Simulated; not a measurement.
# Ti (Fm-3m, 1 atom in the cell): heat capacity C_V against temperature, fitted and tested on a withheld row

This is not the structure that Ti takes at ambient pressure and room temperature (hexagonal, No. 194); it is a model or a phase of other conditions.

System: Ti (Fm-3m, 1 atom in the cell), 1 Ti in the cell. Cell as run: a = 2.868, b = 2.868, c = 2.868 Å, angles 60.0, 60.0, 60.0°, 1 atoms. From the study “Ti (Fm-3m, 1 atom in the cell): from the cell to its phonons”.

Method: DFT PBEsol, scalar-relativistic, plane waves, PAW. Settings shared by all rows: cutoff 420 eV, 16×16×16 k-mesh, 4×4×4 q-mesh, Methfessel-Paxton occupations, smearing width 0.15 eV. These are harmonic frequencies at zero temperature: anharmonic shifts, linewidths and thermal expansion are left out.

Harmonic thermodynamic functions per atom, from the density of states. Interpolated from a 4×4×4 q mesh.

Results; the value marked ? is withheld:

```csv
temperature (K),heat capacity C_V (J/mol-atom/K)
0,0.00
50,6.95
100,16.80
200,22.44
300,23.78
400,?
500,24.52
600,24.64
700,24.72
800,24.77
900,24.81
1000,24.84
```

Fit the rows given and predict the heat capacity C_V at temperature = 400 K.

**Law.** At high temperature the harmonic heat capacity approaches 3R as C_V = 3R (1 − Θ²/20T² + b/T⁴), a parabola in 1/T², with Θ the second-moment Debye temperature. Only rows above 0.85 × 3R are used. In symbols, C_V = c0 + c1 w + c2 w², w = 10⁴/T², with heat capacity C_V in J/mol-atom/K.

**Fit.** Least squares on 8 rows gives c0 = 24.9423, c1 = -10.8171 and c2 = 3.2317.

```csv
temperature (K),w,computed,fit,computed − fit
200,0.25,22.44,22.440,0.000
300,0.11111,23.78,23.780,0.000
500,0.04,24.52,24.515,0.005
600,0.027778,24.64,24.644,-0.004
700,0.020408,24.72,24.723,-0.003
800,0.015625,24.77,24.774,-0.004
900,0.012346,24.81,24.809,0.001
1000,0.01,24.84,24.834,0.006
```

The intercept, 24.94, stands against 3R = 24.94 J/(mol K). From the linear term, Θ = √(−20 × 10⁴ c1 / c0) = 295 K.

**Prediction.** At temperature = 400 K, w = 0.0625, so the law predicts 24.279 J/mol-atom/K. The computed value is 24.28 J/mol-atom/K, within one unit of its last digit of the prediction. The row lies between fitted rows, so this is an interpolation. The miss is of the size of the rounding of the printed values.

Cost of the run (DFPT phonons, PBEsol, Ti, 1 atom, k-mesh 16×16×16, cutoff 420 eV, q-mesh 4×4×4): 53 s of wall time on 4 threads of Arm Neoverse V2, shared host.

[Logs are printed without paths, hosts, clocks, repeated set-up lines and the standing remarks that a program may print on its own settings, such as how far it seeks lower states.]

[Hosts, paths, dates, database ids (printed as entryN), source tags and the programs' standing remarks are cut or masked in the printed files.]
